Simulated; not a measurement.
# Charge state 0 of Tl_Al in Al2O3 (R-3c), part 2 of 2

How does the lattice of Al2O3 (R-3c) respond to Tl_Al at charge 0, and which states lie at the filling edge? The model is a cell of 80 host atoms with 1 Al taken out and 1 Tl put in.

Plane-wave PAW DFT, PBEsol; relaxation and single points of a defect supercell.

So far: The structure; Geometry, PBEsol.

### Step 2. Geometry, PBEsol (continued)

Level of this step: plane-wave PAW DFT, PBEsol; relaxation of all atoms of a defect supercell; PAW set soft_1.

The steps of the relaxation:

```
step  energy less that of the first step (eV)  largest force component (eV/Å)
   1                                   0.0000                          9.8499
   2                                  -6.0105                          4.0215
   3                                  -8.5836                          1.6061
   4                                  -8.3481                          1.3398
   5                                  -8.9517                          0.1729
   6                                  -8.9638                          0.0528
   7                                  -8.9646                          0.0136
```

Relaxation step 4 was tried and not accepted.

The atoms that moved most (Å, from the sites as typed, ahead of the random displacement, the mean shift of all atoms taken out):

```
atom      dx      dy      dz  length
 O49   0.421  -0.010   0.031   0.423
 O20  -0.218  -0.360   0.032   0.423
 O26  -0.203   0.368   0.031   0.422
 Tl2   0.000   0.000   0.368   0.368
 O18   0.108  -0.056  -0.128   0.177
 O47  -0.006   0.121  -0.127   0.176
 O25  -0.102  -0.066  -0.127   0.176
 O79  -0.008   0.096  -0.023   0.099
```

The largest force component ends at 0.0136 eV/Å, within the tolerance of 0.02 eV/Å. The energy fell by 8.96 eV, counted from the randomly displaced start.

Neighbours of Tl2 at the end:

```
atom  distance (Å)
 O26         2.141
 O20         2.142
 O49         2.142
 O25         2.401
 O47         2.401
 O18         2.402
Al53         2.944
Al33         2.944
Al63         2.944
 Al1         2.970
```

### Step 3. Levels and charges at this geometry

Defect states can disperse in a cell of this size, so the energy is taken again at a 2×2×2 shifted mesh, on the relaxed structure. This run also reports how far each state near the gap is spread, and the spin density at the nuclei.

The sampling is now a 2×2×2 shifted mesh.

q0_M2.point/input.yaml

```yaml
crystal:
  checkpoint: "../q0_M2.relax.run"
  host: checkpoint
basis:
  ecutwfc: 420
  xc_grid: 2
hamiltonian:
  xc: pbesol
  pseudopotentials: { kind: paw, paw: { folder: soft_1 }, xc_functional: pbe }
kpoints:
  mp_grid: { grid: [2, 2, 2], shift: [0.5, 0.5, 0.5] }
magnetization:
  spin_polarized: true
  initial_magnetization: 2
  spin_locking: { lock_magnetization: hard }
scf:
  occupations: { method: fermi_dirac, width: 0.01 }
  max_iter: 100
output:
  forces: true
  eigenvalues: true
  charged_corrections:
    epsilon: [3.29, 3.29, 3.26]
    static_epsilon: [9.66, 9.66, 11.75]
    defect_position: [0.426023, 0.426023, 0.426023]
  eigenstates: { localisation: true }
  populations: true
  efg: {}
  band_densities: [{ bands: [v1, v1] }, { bands: [c1, c1] }]
  write_density: true
  write_potential: true
  volumetric_format: npy
checkpoint:
  read: "../q0_M2.relax.run"
  write: "../q0_M2.point.run"
  compress: false
  write_wavefunctions: false
  write_every: 100000
```

Run with:

```sh
> dft run input.yaml --threads 4 --pin off --max-ram 7536MiB --backend cpu --events-out ev --progress --plain --runs-dir out
```

Numbers of over 12 decimals in the logs are rounded to 6 here.

Output:

```text
[...]
crystal.checkpoint: the structure is that of <dir>, a `relax` run, at its step 7: its result, under pbesol at a charge of 0 e; 80 atoms read, 0 with a starting moment; crystal.structure_sha256 for this input is
Tl: output.efg is read without spin–orbit coupling, which moves field gradients at and beside such atoms by some per cent and up to a factor of two; PAW files take it under magnetization.noncollinear and magnetization.spin_orbit
[...]
Crystal: 80 atoms, lattice volume = 684.717 Å³
Basis set: ecut = 420 eV, 13355 PW (Γ), exchange–correlation on 144×144×144 points (8 copies of the dense FFT grid, shifted against one another)
Bands: 278, of which v1, the nominal top of the filled ones, is band 197 counted from 1 (196 counted from 0)
Symmetry: 1 space group operations
[...]
k-points: 4 of 8 (time reversal used)
[...]
Stability of the state it starts from, as read at its close in the collinear treatment: not read negative (Ritz values of 1 − χ₀K, real part plus size of imaginary part, from 1.0 to 1.1, by its mixing steps under no symmetry); [...]
Starting moments: Σ|m| = 2 μB on 80 of 80 sites; this step starts from the density that it was given
[...]
iter 1 solved again at ethr=1.68e-6 eV; its pass at ethr=3.10e-3 eV (dr2=6.60e-3 eV) is discarded
[...]
SCF iter  10: F=-54592.311086 eV  HF=-54592.311086 eV  |F-HF|=3.33e-9  |Δ(HF+E_count)|=  2.11e-10  Δρ=8.29e-7 (↑5.45e-7 ↓8.29e-7)  dr2=9.28e-9  dr2_m=7.96e-10  M=2.000 μB ∫|m|=2.106 μB  ethr=2.54e-11  ⟨swp⟩=12.9  Hψ=12961  notcnv=0
SCF 1 converged in 10 iterations: F = -54592.311086 eV  dr2 = 9.28e-9
[...]
SCF converged after 10 iterations
[...]
Magnetization: 2.0000 μB (198.0000 up, 196.0000 down)
Absolute magnetization: 2.0943 μB (∫|ρ↑−ρ↓|, with the PAW one-centre terms)
[...]
Per-site moments (μB) at R_I (Å): [(-0.000857889, 0.776672), (0.184074, 0.883279), (8.17477363607368e-5, 0.767374), [... 77 left out ...]
Free energy (F): -54592.311086 eV
[...]
Internal energy: -54592.307076 eV  (E = F + TS)
E sigma→0 (E₀):  -54592.309081 eV
Entropy (-TS):   -0.004010 eV (-0.050 meV/atom)
Fermi energy:    10.003035 (↑ 13.054704, ↓ 8.286786) eV
[...]
--- Forces (eV/Å), atoms counted from 1 ---
  atom   1  Al    -0.00542607     0.00738588     0.00522877
  atom   2  Tl     0.00044510    -0.00133299    -0.00450163
  [... 15 atoms left out ...]
  atom  18  O      0.01965527    -0.01628326    -0.00082674
  [... 1 atom left out ...]
  atom  20  O     -0.07867621    -0.07392541     0.01004294
  [... 4 atoms left out ...]
  atom  25  O     -0.02506798    -0.00845886    -0.00484025
  atom  26  O     -0.02303258     0.11335589     0.01348153
  [... 6 atoms left out ...]
  atom  33  Al     0.04866788     0.03157660     0.01034838
  [... 13 atoms left out ...]
  atom  47  O      0.00503676     0.02603998    -0.00247985
  [... 1 atom left out ...]
  atom  49  O      0.10266952    -0.02476686     0.01506329
  [... 3 atoms left out ...]
  atom  53  Al    -0.04307662     0.02761899     0.01707515
  [... 27 atoms left out ...]
  max |Σ_I F_I| component: 2.07e-5 eV/Å
--- PAW observables at the nuclei: V_zz in 10²¹ V/m², potentials from the cell's mean, atoms counted from 1 ---
  atom   1  Al V_zz =    +0.650216   η = 0.0095   by run symmetry: allowed
            electrostatic potential = -1232.145227 V   contact ρ = 10081.555675 e/Å³   contact ρ_s (e/Å³): all electrons -0.043962, valence -0.044502
  atom   2  Tl V_zz =   +21.542219   η = 0.0224   by run symmetry: allowed
[...]
atom  18  O  V_zz =    -2.703082   η = 0.8927   by run symmetry: allowed
[...]
atom  20  O  V_zz =    -3.345137   η = 0.4368   by run symmetry: allowed
[...]
atom  25  O  V_zz =    -2.686853   η = 0.8851   by run symmetry: allowed
[...]
atom  26  O  V_zz =    -3.283344   η = 0.3799   by run symmetry: allowed
[...]
atom  33  Al V_zz =    -0.742202   η = 0.5259   by run symmetry: allowed
[...]
atom  47  O  V_zz =    -2.695598   η = 0.8739   by run symmetry: allowed
[...]
atom  49  O  V_zz =    -3.343258   η = 0.4353   by run symmetry: allowed
[...]
atom  53  Al V_zz =    -0.748897   η = 0.5287   by run symmetry: allowed
[...]
--- Band table (eV; the first three rows and the last of 8) ---
[...]
[... further k-points left out ...]
--- Löwdin populations: 80 sites ---
  site symbol       q [e]    m [muB]
     0     Al      1.7578    -0.0040
     1     Tl     12.2533     0.4533
  [... 15 atoms left out ...]
    17      O      6.7330     0.1233
  [... 1 atom left out ...]
    19      O      6.7023     0.2400
  [... 4 atoms left out ...]
    24      O      6.7316     0.1260
    25      O      6.7047     0.2350
  [... 6 atoms left out ...]
    32     Al      1.7443    -0.0036
  [... 13 atoms left out ...]
    46      O      6.7312     0.1267
  [... 1 atom left out ...]
    48      O      6.7021     0.2405
  [... 3 atoms left out ...]
    52     Al      1.7442    -0.0036
  [... 27 atoms left out ...]
  spilling = 0.007685 (of n_electrons = 394.000000)
--- Band densities, each state counted as filled ---
  window                                       electrons  max residual (eV)  cut levels
  bands: [v1, v1]                    1.000000 + 1.000000             3.3e-7           0
  bands: [c1, c1]                    1.000000 + 1.000000             6.9e-5           0
```

Wall time 2.7 min (4 threads of Arm Neoverse V1, shared host); peak memory 4.1 GiB.

In the SCF lines HF is the Harris–Foulkes energy and dr2 the Hartree energy of the density residual, in eV; the loop may stop once dr2 is under the threshold and the program's other checks hold. Hψ counts applications of the Hamiltonian.

Under PBEsol at a 2×2×2 shifted mesh the largest force component on this structure is 0.11 eV/Å, so it isn't at rest in these settings.

States next to the filling edge at the first k-point, on the run's own zero (eigenstates.tsv). The participation number counts the atoms that a state is spread over, of 80; bands count from 0.

```
spin  band  energy (eV)  occupation  participation  largest share on  share
down   190        7.593        1.00           37.2               O10   0.05
down   191        7.690        1.00           40.0                O6   0.05
down   192        7.764        1.00           21.8               O18   0.10
down   193        7.830        1.00           31.8               O18   0.08
down   194        7.843        1.00           21.9               O47   0.10
down   195        8.278        0.70           14.6               O26   0.11
down   196        8.337        0.01           15.6               O49   0.10
down   197       12.135        0.00            6.0               Tl2   0.34
down   198       14.438        0.00           76.1               Tl2   0.03
down   199       15.608        0.00           59.6               Tl2   0.06
down   200       16.425        0.00           33.4               Tl2   0.12
  up   192        7.627        1.00           40.2               O35   0.04
  up   193        7.718        1.00           34.7               O47   0.06
  up   194        7.739        1.00           44.8               O18   0.04
  up   195        7.933        1.00           20.7               O49   0.07
  up   196        7.996        1.00           19.5               O18   0.09
  up   197       11.587        1.00            5.7               Tl2   0.36
  up   198       14.400        0.00           76.9               Tl2   0.02
  up   199       15.524        0.00           45.1               Tl2   0.09
  up   200       16.296        0.00           31.5               Tl2   0.13
  up   201       16.399        0.00           21.8               Tl2   0.14
  up   202       16.402        0.00           22.7               Tl2   0.13
```

Valence electrons by atom (Löwdin), nearest atoms first, with the excess over far atoms of the same element, which can also hold differences between inequivalent host sites (the log counts sites from 0):

```
atom  distance from the centre (Å)  electrons  excess
 Tl2                          0.36     12.253       -
 O25                          2.14      6.732  -0.041
 O18                          2.14      6.733  -0.040
 O47                          2.14      6.731  -0.041
 O20                          2.25      6.702  -0.070
 O26                          2.25      6.705  -0.068
 O49                          2.26      6.702  -0.071
 Al1                          2.61      1.758   0.015
```

The largest moments in the atoms' spheres: O49 0.21, O20 0.21, O26 0.21, Tl2 0.18, O47 0.11, O25 0.11 μB.

Isotropic hyperfine couplings from the contact spin densities (Fermi contact term with core polarisation, no dipolar part), the largest:

```
atom  isotope  distance from the centre (Å)  contact spin density (e/Å³)  A (MHz)
 Tl2    205Tl                          0.36                          274  53168.7
 O49      17O                          2.26                         1.07    -48.3
 O20      17O                          2.25                         1.07    -48.2
 O26      17O                          2.25                         1.07    -48.1
 O47      17O                          2.14                        0.353    -15.8
 O25      17O                          2.14                        0.353    -15.8
 O18      17O                          2.14                        0.351    -15.8
 O80      17O                          4.26                        0.128     -5.8
 O76      17O                          4.26                        0.128     -5.8
 O79      17O                          4.26                        0.125     -5.6
```

Spin density in the ac plane at fractional y = 0.426, through the centre, with atoms of Tl and O and Al within 0.45 Å of it.

Ten even steps from '0' (-0.04 e/Å³) to '9' (0.16 e/Å³), each cell a mean:
```
11111111111111111111111111111
11111111111111111111111111111
11111111111111111111111111111
11111111111111111111111111111
11122221111111111111111111111
11122332111111111111111111111
11112342211112211111111111111
11111126942111221111111111111
11111114962111111111111111111
11111112232222211111111111111
11111111223344322111111111111
11111111234444432211111111111
11111111123200343211111111111
11111111122200244221111111111
11111111112222455321111111111
11111111111223565322111111111
11111111111112233322111111111
11111111111112322221111111111
11111111111112452111111111111
11111111111112332211112111111
11111111111112342111112211111
11111111111111222211111111111
11111111111111112211111111111
11111111111111111111111111111
```
Columns run along a (10.3 Å), rows up along c (10.3 Å). Atoms in or near the plane, at fractional coordinates: Tl at (0.44, 0.44), O at (0.03, 0.22), O at (0.28, 0.13), Al at (0.42, 0.93), O at (0.02, 0.72), O at (0.23, 0.67), Al at (0.93, 0.43), O at (0.53, 0.20), O at (0.78, 0.13), Al at (0.92, 0.93), O at (0.53, 0.72), O at (0.78, 0.62).

Valence density in the ac plane at fractional y = 0.426, through the centre, with atoms of Tl and O and Al within 0.45 Å of it. It is the smooth field of the valence electrons, not physical close to the nuclei.

Ten steps, logarithmic in the rise over the least value, from '_' (0.0 e/Å³) to '@' (5.9 e/Å³), each cell a mean:
```
::::......--====--::..____..::::......::--==----::..__..::
::::::....--==++++==::______::::::::..::==++++==--..____..
::::::::..::--++++==--::..__..::::::..::--++++++==::..____
::::......::::--====----::::::::::......::--======------::
--::....::--------------======--........::::----------====
**==::::--++**++==::::--++****++--......------::::--==**##
%%##++::--**%%%%##==::--++##%%%%**--..::==++**++--::--**%%
%%%%**==--++##@@%%**--::--++%%%%##++::::==##%%%%**--::==**
++**++==::--++####**==::..--++****++--::--**%%@@##++::::--
::------::..::--++++==--::..::--==----::::==**%%##**--....
____............--==++**++==::......::....::--++++++==::__
..____..::::::..::==##%%%%##++::..__..::::::::::------::..
::......::--==--::--**%%@@@@%%++--....::--==----::..__....
::::::..::==++++==--++##@@@@@@##==::..::==++++==--..____..
::::::::::--==++++----++##%%%%##++--..::--++++++--::..____
::::......::--====--::::==++****++--....::--====--------::
==::........::::----::::--======--::....::::----------====
**++::....::------::::--==++++==--....::--------::::==**##
%%##++::::--++****==----++##%%##++--..::==****++--::--**%%
%%%%**==::--**%%%%##==----**%%@@##++::::==##%%%%**--::==**
++****==::::==##@@%%**==::--**####**--::--**%%@@##++::::--
::------::..::++##%%##==::..::==++==--::::==**####**--....
____..........::==++++==--..__..::::::....::--==++++--::__
..______..::::::::------::....______..::::::::::------::..
```
Columns run along a (10.3 Å), rows up along c (10.3 Å). Atoms in or near the plane, at fractional coordinates: Tl at (0.44, 0.44), O at (0.03, 0.22), O at (0.28, 0.13), Al at (0.42, 0.93), O at (0.02, 0.72), O at (0.23, 0.67), Al at (0.93, 0.43), O at (0.53, 0.20), O at (0.78, 0.13), Al at (0.92, 0.93), O at (0.53, 0.72), O at (0.78, 0.62).

Electrostatic potential energy in the ac plane at fractional y = 0.426, through the centre, with atoms of Tl and O and Al within 0.45 Å of it. With pseudopotentials it is smooth inside the atoms' cores, unlike the true potential.

Ten even steps from '_' (-26 eV) to '@' (14 eV), each cell a mean:
```
%%@@@@@@@@@@@@@@%%**++%%%%++**@@@@@@@@@@@@@@@@##++**%%**++
**%%@@@@@@@@%%%%%%##++%%@@@@++##@@@@@@@@@@%%%%%%****@@@@**
++##@@@@@@@@%%%%%%%%##++##%%++++%%@@@@@@%%%%##%%%%****%%##
++##%%@@@@%%##****##%%##**++++**%%@@@@@@%%##**##%%%%**++++
##%%@@@@@@@@##**++**%%%%%%######%%@@@@@@%%**++++##%%%%%%##
**%%@@@@@@%%********##%%%%++++##@@@@@@@@@@##**++**##%%##==
__==%%@@@@**....==##%%%%%%==__::##@@@@@@@@##****##%%%%##..
....**%%@@%%--____**%%@@@@%%::__--%%@@@@@@==..::##%%@@@@++
##**##%%%%@@%%++--**%%@@@@@@%%****%%%%%%@@**..__::%%@@@@@@
@@@@@@%%%%%%@@@@%%%%%%%%%%@@@@@@@@%%%%%%@@@@**::::##@@@@@@
@@@@@@@@@@@@@@@@%%##==--++##@@@@@@@@@@@@@@@@@@%%**##%%@@@@
@@@@@@@@@@@@@@@@%%**..____..++%%@@@@@@@@@@@@%%##++++++**%%
%%@@@@@@@@@@@@@@@@##::________++%%@@@@@@@@@@@@%%++**%%##++
++%%@@@@@@@@%%%%@@%%**..______..**@@@@@@@@%%%%%%****@@@@##
++##@@@@@@@@%%##%%@@%%++..______==%%@@@@%%%%##%%%%****%%##
++##%%@@@@%%##****##%%%%##==::--**%%@@@@%%##**##%%%%**++++
##%%@@@@@@@@##++++++##@@@@%%%%##%%%%@@@@%%##++++##%%%%%%##
++%%@@@@@@@@%%##++++**%%%%####%%@@@@@@@@@@%%**++++##%%##==
__--%%@@@@@@%%****####%%%%==..--##@@@@@@@@##******##%%##..
....++%%@@@@##::..==%%@@@@##..__--%%@@@@@@==..::##%%@@@@**
%%**##%%%%@@%%==____++@@@@@@##----##%%@@@@**..__::%%@@@@@@
@@@@@@%%%%%%@@%%++::++%%@@@@@@@@%%%%%%%%@@@@**--::##@@@@@@
@@@@@@@@@@@@@@@@%%######%%@@@@@@@@@@@@@@@@@@@@%%**##%%@@@@
@@@@@@@@@@@@@@@@%%**++++++##@@@@@@@@@@@@@@@@%%##++++++**%%
```
Columns run along a (10.3 Å; values clipped at the 3rd and 97th percentile), rows up along c (10.3 Å). Atoms in or near the plane, at fractional coordinates: Tl at (0.44, 0.44), O at (0.03, 0.22), O at (0.28, 0.13), Al at (0.42, 0.93), O at (0.02, 0.72), O at (0.23, 0.67), Al at (0.93, 0.43), O at (0.53, 0.20), O at (0.78, 0.13), Al at (0.92, 0.93), O at (0.53, 0.72), O at (0.78, 0.62).

From the caveats of place-levels on the PBEsol run of this state at a 2×2×2 shifted mesh, each cut to its opening words:

- charge 0 (2 μB): its alignment with the host at atomic sites is doubtful: the mean over the far sites moves by -0.0870 eV from their farther parts to their nearer, more than [...]
- charge 0 (2 μB): its displacements don't fall off away from the defect: farther atoms stand 0.018 Å off the host's places
- charge 0 (2 μB): its moments are held at its close (magnetization.spin_locking), by a field of 1.706 eV a Bohr magneton, and its energy and levels are of the state that this [...]

### Step 4. Results

```yaml
charge: 0
total_moment: 2.00 μB, locked in the input
energy_over_the_lowest_state_of_this_charge_uncorrected: 3.88 eV
energy_gained_in_the_first_finished_relaxation_of_this_state_as_set_up: 8.96 eV, from the randomly displaced start
largest_displacement_from_the_ideal_sites: 0.42 Å
neighbours_of_tl2: O 2.14, O 2.14, O 2.14, O 2.40, O 2.40, O 2.40 Å
move_of_tl2_off_its_site: 0.37 Å
states_at_the_filling_edge: filled in part
largest_moment_in_an_atom_s_sphere: 0.21 μB on O49; 2 others come within a tenth of that
```

**Reading.** At charge 0 the cell relaxes by 8.96 eV from its start (a figure that depends in part on that start) in its first finished relaxation; after the last one (PBEsol) atoms stand up to 0.42 Å from the ideal sites. place-levels (PBEsol) holds charge 0 at 0 μB (lowest) and 2 μB (3.88 eV over the lowest), and puts (+1/0) at 0.09 eV and (0/−1) at 4.64 eV above the valence top, with a gap of 6.04 eV. Another run of this charge, with another spin or start, lies 3.88 eV lower under PBEsol at a 2×2×2 shifted mesh, so this is not the ground state. The energy fell by 8.965 eV from the randomly displaced start; against the sites as typed, O49 ends farthest off, by 0.42 Å, once the mean shift is taken out. Under PBEsol at a 2×2×2 shifted mesh, some levels at the filling edge are filled in part, under a smearing of 0.01 eV. Keep in mind: PBEsol makes the gap too small and tends to spread out bound carriers; spin–orbit coupling, which can matter with heavy atoms, is left out; force components of up to 0.11 eV/Å remain in a run at the final settings.

[Logs are printed without paths, hosts, clocks, repeated set-up lines and the standing remarks that a program may print on its own settings, such as how far it seeks lower states.]

[Hosts, paths, dates, database ids (printed as entryN), source tags and the programs' standing remarks are cut or masked in the printed files.]

[A defect's name tells the site on which it was built; relaxed atoms can leave that site.]

[For some hosts the program warned that the k-mesh of the response run may be too coarse for force constants and the static dielectric constant; such warnings are not shown here.]
